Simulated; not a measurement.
# Cost against accuracy in the optics of NiH2S2 (model structure)

Settings are changed, step by step, from a base run on NiH2S2 (model structure). The cell was made here by substitution or stacking, whether or not such a phase is known.

Program: an electronic-structure code. Level of theory: DFT, PBE, plane-wave PAW, default files, scalar-relativistic, independent-particle optical response without local fields. Results are calculated unless marked as measured.

### 1. The starting structure

The cell holds 5 atoms: 1 Ni, 2 S and 2 H. Its edges and angles: a = 3.851 Å, b = 3.851 Å, c = 33.521 Å, α = 90.0°, β = 90.0°, γ = 60.4°. All O replaced by S in a single layer of NiH2O2. Vacuum lies along c. The height across the vacuum is the one that the program set for its solve, not the one typed.

### 2. Relaxation

Spectra hang on bond lengths, so the cell is first brought to its minimum.

This step: DFT, PBE, plane-wave PAW, default files, scalar-relativistic, relaxation.

Contents of input.yaml:

```yaml
crystal:
  lattice:
    - [3.85100673, 0.0, 0.0]
    - [1.9024472, 3.34827531, 0.0]
    - [0.0, 0.0, 19.98172411]
  atoms:
    - { symbol: Ni, position: [0.33172704, 0.33172704, 0.5], spin: 1.0 }
    - { symbol: S, position: [0.66345408, 0.66345408, 0.43772273] }
    - { symbol: S, position: [0.0, 0.0, 0.56227727] }
    - { symbol: H, position: [0.66348674, 0.66348674, 0.37837114] }
    - { symbol: H, position: [0.99996735, 0.99996735, 0.62162886] }
  periodic: [true, true, false]
magnetization:
  spin_polarized: true
kpoints:
  mp_grid: { grid: [8, 8, 1] }
scf:
  occupations: { method: fermi_dirac, width: 0.05 }
hamiltonian:
  xc: pbe
  pseudopotentials: { kind: paw }
output:
  forces: true
  stress: true
relax:
  f_tol: 0.02
  max_steps: 50
  cell: {}
```

Launch:

```
$ dft run input.yaml --threads 4 --pin off --max-ram 8192MiB --backend cpu --events-out ev --progress --plain --runs-dir out
```

Numbers of over 12 decimals in the logs are rounded to 6 here.

What it wrote:

```text
[...]
cell:  # Å, volume = 394.3624 Å³
    - [3.685158, 0.011788, 0]
    - [1.830765, 3.198254, 0]
    - [0, 0, 33.521417]
  atoms:
    - { symbol: Ni, position: [0.331727, 0.331727, 0.298044] }
    - { symbol: S, position: [0.665067, 0.665067, 0.264287] }
    - { symbol: S, position: [-0.00161327, -0.00161327, 0.331801] }
    - { symbol: H, position: [0.664854, 0.664854, 0.223735] }
    - { symbol: H, position: [0.998600, 0.998600, 0.372353] }
[key lines of the parts left out:]
SCF converged after 8 iterations
Magnetization: 1.9704 μB (16.9852 up, 15.0148 down)
Free energy (F): -7676.014044 eV
Fermi energy:    -3.306577 eV
P = ½ c Tr σ = -0.0020 N/m
```

It took 47 s on 4 threads of Intel Xeon Platinum 8488C (Sapphire Rapids), shared host; peak memory 1 GiB; 2.9 min of CPU time.

With the open boundary the program solves in a cell lengthened to 33.5 Å along the normal; volumes below are of that cell.

Relaxation path:

```csv
step,energy less that of the first step (eV),largest force component (eV/Å),volume (Å³)
1,0.0000,7.4994,432.23
2,-0.9052,2.5907,428.47
3,-1.1861,0.7766,408.91
4,-1.2216,0.0487,397.56
5,-1.2232,0.0306,394.77
6,-1.2234,0.0114,394.74
7,-1.2235,0.0039,394.59
8*,-1.2206,0.0025,394.59
9,-1.2207,0.0004,394.36
10*,-1.2207,0.0004,394.36
```

Relaxation steps marked * repeat the geometry before them on a plane-wave basis chosen anew for their cell, so energy and pressure can jump there.

The run keeps the 4 symmetry operations that it works with, so distortions that break them were not tested.

```csv
cell as run,before,after,change
a (Å),3.851,3.685,-4.3 %
b (Å),3.851,3.685,-4.3 %
γ (°),60.40,60.03,-0.6 %
```

The atoms that moved most (Å, along periodic axes as changes of fractional coordinates times the final cell, across vacuum about the mean position):

```csv
atom,dx,dy,dz,length
S3,-0.009,-0.005,-0.113,0.113
S2,0.009,0.005,0.113,0.113
H4,0.008,0.004,-0.061,0.061
H5,-0.008,-0.004,0.061,0.061
```

The relaxation ends with a largest force component of 3.7e-4 eV/Å.

### 3. Spectrum

The spectrum is a sum over vertical transitions between filled and empty bands at the fixed density, so many empty bands are needed.

This step: DFT, PBE, plane-wave PAW, default files, scalar-relativistic, independent-particle optical response without local fields.

Contents of input.yaml:

```yaml
crystal:
  lattice:
    - [3.6851582816, 0.0117883687, 0.0]
    - [1.8307653693, 3.1982540063, 0.0]
    - [0.0, 0.0, 19.98]
  atoms:
    - { symbol: Ni, position: [0.331727042, 0.331727042, 0.5], spin: 1.0 }
    - { symbol: S, position: [0.6650673517, 0.6650673517, 0.4433641129] }
    - { symbol: S, position: [-0.0016132677, -0.0016132677, 0.5566358871] }
    - { symbol: H, position: [0.6648541562, 0.6648541562, 0.3753281653] }
    - { symbol: H, position: [0.9985999278, 0.9985999278, 0.6246718347] }
magnetization:
  spin_polarized: true
kpoints:
  mp_grid: { grid: [8, 8, 1] }
scf:
  occupations: { method: gaussian, width: 0.02 }
hamiltonian:
  xc: pbe
  pseudopotentials: { kind: paw }
output:
  optics:
    e_range: [0, 12]
    de: 0.05
    sigma: 0.15
    nscf_kmesh: { grid: [12, 12, 1] }
    bands: { spectra_wanted_up_to: 12 }
```

What it wrote:

```text
[...]
Crystal: 5 atoms, lattice volume = 235.055 Å³
Basis set: ecut = 420 eV, 4603 PW (Γ)
Bands: 22, of which v1, the nominal top of the filled ones, is band 16 counted from 1 (15 counted from 0)
[...]
k-points: 21 of 64
[...]
SCF 1 converged in 15 iterations: F = -7676.012750 eV  dr2 = 1.84e-13
[...]
SCF converged after 15 iterations
Magnetization: 2.0000 μB (17.0000 up, 15.0000 down)
[...]
Free energy (F): -7676.012750 eV
[...]
Fermi energy:    -0.516417 eV
[...]
(head of the table of spectra)
# eps_inf(xx yy zz) = 2.947489 2.948127 2.426280
# eps_inf_bands = all
# eps_inf_summed_bands(xx yy zz) = 2.922627 2.923262 2.402929
# eps_inf_completed(xx yy zz) = 2.947489 2.948127 2.426280
# k_sum = mesh_cells
# eps2_relative_error = 0.0006
# eps_inf_relative_error = 0.0040
# f_sum_n_eff(xx yy zz) = 15.143396 15.142987 15.612363 of n_electrons = 32.000000
# f_sum_n_eff_momentum_only(xx yy zz) = 16.651151 16.651078 17.477599
# n_bands = 56
# n_bands_set_by = photon_energy
# valid_up_to_ev = 16.067127
# evaluated_top_ev = 124.050000
# all_electron_strengths = true
# band_completion = completed
# lanczos_steps = 9
# wanted_up_to_ev = 12.000000
# change_inside_cells = 0.0005 (estimated)
```

Wall time 36 s (4 threads); peak memory 1.7 GiB; 2.3 min of CPU time.

Numbers from this step:

| Property | Result |
| --- | --- |
| magnetization | 2 μB |
| absolute magnetization | 2.076 μB |
| site moments | 1.325, 0.06073, 0.06073, 0.006051, 0.006051 μB |
| static polarisability along x | 3.096 Å |
| onset (0.5 % absorbance, or the direct gap if higher) | 1.498 eV |
| strongest absorbance peak | 6.973 eV |
| peak absorbance | 15.07 % |
| least direct gap on the mesh | 1.498 eV |
| bands summed | 56 |
| spectra valid up to | 16.07 eV |
| program's estimate of the k-sum error in Im epsilon | 0.06 % |
| electrons in the f-sum | 15.14 |

The absorbance of the free sheet, E ∥ x or y by photon energy; read off at these points:

```csv
photon energy (eV),"absorbance of the free sheet, E ∥ x or y (%)"
1.000,0
1.250,0.0181
1.500,1.10
1.750,2.49
2.000,2.16
2.250,3.69
2.500,2.34
2.750,2.89
3.000,4.61
3.200,9.30
3.250,9.24
3.500,7.00
3.750,5.56
4.000,5.19
4.250,5.40
4.500,4.21
4.750,2.35
5.000,1.89
5.250,2.04
5.500,2.86
5.750,5.03
6.000,5.36
6.250,8.78
6.500,11.1
6.750,13.1
6.950,15.0
7.000,15.0
7.250,13.7
7.500,12.1
7.750,11.9
8.000,12.0
8.250,9.36
8.500,8.83
8.750,8.55
9.000,7.91
9.250,9.91
9.450,11.5
9.500,11.4
9.750,9.67
10.000,9.96
10.250,10.7
10.500,11.1
10.650,12.0
10.750,11.7
11.000,10.0
11.250,8.62
11.500,8.33
11.750,8.85
12.000,6.91
```

### 4. Sum at the mesh points, 11×11×1

How good is the plain sum over mesh points?

Edit input.yaml of step 3 so:

```diff
@@ -25,3 +25,4 @@
     sigma: 0.15
-    nscf_kmesh: { grid: [12, 12, 1] }
+    nscf_kmesh: { grid: [11, 11, 1] }
+    kdotp_interpolation: "off"
     bands: { spectra_wanted_up_to: 12 }
```

What it wrote:

```text
[...]
Crystal: 5 atoms, lattice volume = 235.055 Å³
Basis set: ecut = 420 eV, 4603 PW (Γ)
Bands: 22, of which v1, the nominal top of the filled ones, is band 16 counted from 1 (15 counted from 0)
[...]
k-points: 21 of 64
[...]
SCF 1 converged in 15 iterations: F = -7676.012750 eV  dr2 = 1.84e-13
[...]
SCF converged after 15 iterations
Magnetization: 2.0000 μB (17.0000 up, 15.0000 down)
[...]
Free energy (F): -7676.012750 eV
[...]
Fermi energy:    -0.516417 eV
[...]
(head of the table of spectra)
# eps_inf(xx yy zz) = 2.948151 2.948754 2.426238
# eps_inf_bands = all
# eps_inf_summed_bands(xx yy zz) = 2.923301 2.923903 2.402945
# eps_inf_completed(xx yy zz) = 2.948151 2.948754 2.426238
# k_sum = mesh_points (output.optics.kdotp_interpolation: off)
# eps_inf_relative_error = 0.0046
# f_sum_n_eff(xx yy zz) = 15.146952 15.146819 15.619127 of n_electrons = 32.000000
# f_sum_n_eff_momentum_only(xx yy zz) = 16.659103 16.658953 17.475313
# n_bands = 56
# n_bands_set_by = photon_energy
# valid_up_to_ev = 16.212206
# evaluated_top_ev = 123.750000
# all_electron_strengths = true
# band_completion = completed
# lanczos_steps = 9
# wanted_up_to_ev = 12.000000
```

Wall time 18 s (4 threads); peak memory 1.2 GiB.

Numbers from this step:

| Property | Result |
| --- | --- |
| static polarisability along x | 3.097 Å |
| least direct gap on the mesh | 1.501 eV |
| spectra valid up to | 16.21 eV |
| electrons in the f-sum | 15.15 |

The sum runs over mesh points 0.18 Å⁻¹ apart with no interpolation, so peaks are partly noise of the mesh and static values carry its error.

The absorbance of the free sheet has structure finer than the step of the table below, so its rows give means over 0.5 eV, whole bins alone (the curve runs from 0 to 12 eV). Peaks (eV: height): base run 3.20: 9.30, 6.95: 15.0, 9.45: 11.5, 10.65: 12.0; sum at the mesh points, 11×11×1 3.20: 9.25, 6.90: 16.5, 7.75: 14.2, 8.75: 9.95, 9.50: 12.9, 10.20: 11.5, 10.65: 12.1.

The runs together. Absorbance of the free sheet against photon energy; means over each step:

```csv
photon energy (eV),base run (%),"sum at the mesh points, 11×11×1 (%)"
1.0,0.00146,0.00147
1.5,1.18,1.19
2.0,2.59,2.61
2.5,2.85,2.83
3.0,5.47,5.56
3.5,7.15,7.14
4.0,5.22,5.27
4.5,4.13,3.86
5.0,1.98,2.14
5.5,3.15,3.12
6.0,5.99,6.12
6.5,11.1,10.5
7.0,14.5,15.3
7.5,12.3,11.6
8.0,11.4,11.9
8.5,8.91,8.50
9.0,8.36,8.29
9.5,10.8,11.3
10.0,10.0,9.89
10.5,11.2,10.9
11.0,10.1,10.1
11.5,8.54,8.70
```

The static polarisability stays at 3.10 Å and the least direct gap stays at 1.50 eV, in 51 % of the base run's time.

### 5. What came out

- static polarisability along x: 3.10 Å
- onset (0.5 % absorbance, or the direct gap if higher): 1.50 eV
- strongest absorbance peak: 6.97 eV
- peak absorbance: 15.1 %

What this shows: The static polarisability changes by under 1 % in “sum at the mesh points, 11×11×1”. Lines 0.15 eV wide carry a tail of absorption under the direct gap, past the threshold already at 1.42 eV. Excitons and phonon-assisted transitions are missing, and so are local fields; PBE gaps are as a rule too small, which pulls the onset down and the polarisability up. In the base run ε includes the program's bounded estimate of what the bands above those summed add. The magnetic state comes from one start and need not be the lowest. In the base run the cell is 20.0 Å high, and the in-plane polarisability is (ε − 1) times that height over 4π; a run in another cell uses its own height.

[Logs are printed without paths, hosts, clocks, repeated set-up lines and the standing remarks that a program may print on its own settings, such as how far it seeks lower states.]

[Hosts, paths, dates, database ids (printed as entryN), source tags and the programs' standing remarks are cut or masked in the printed files.]
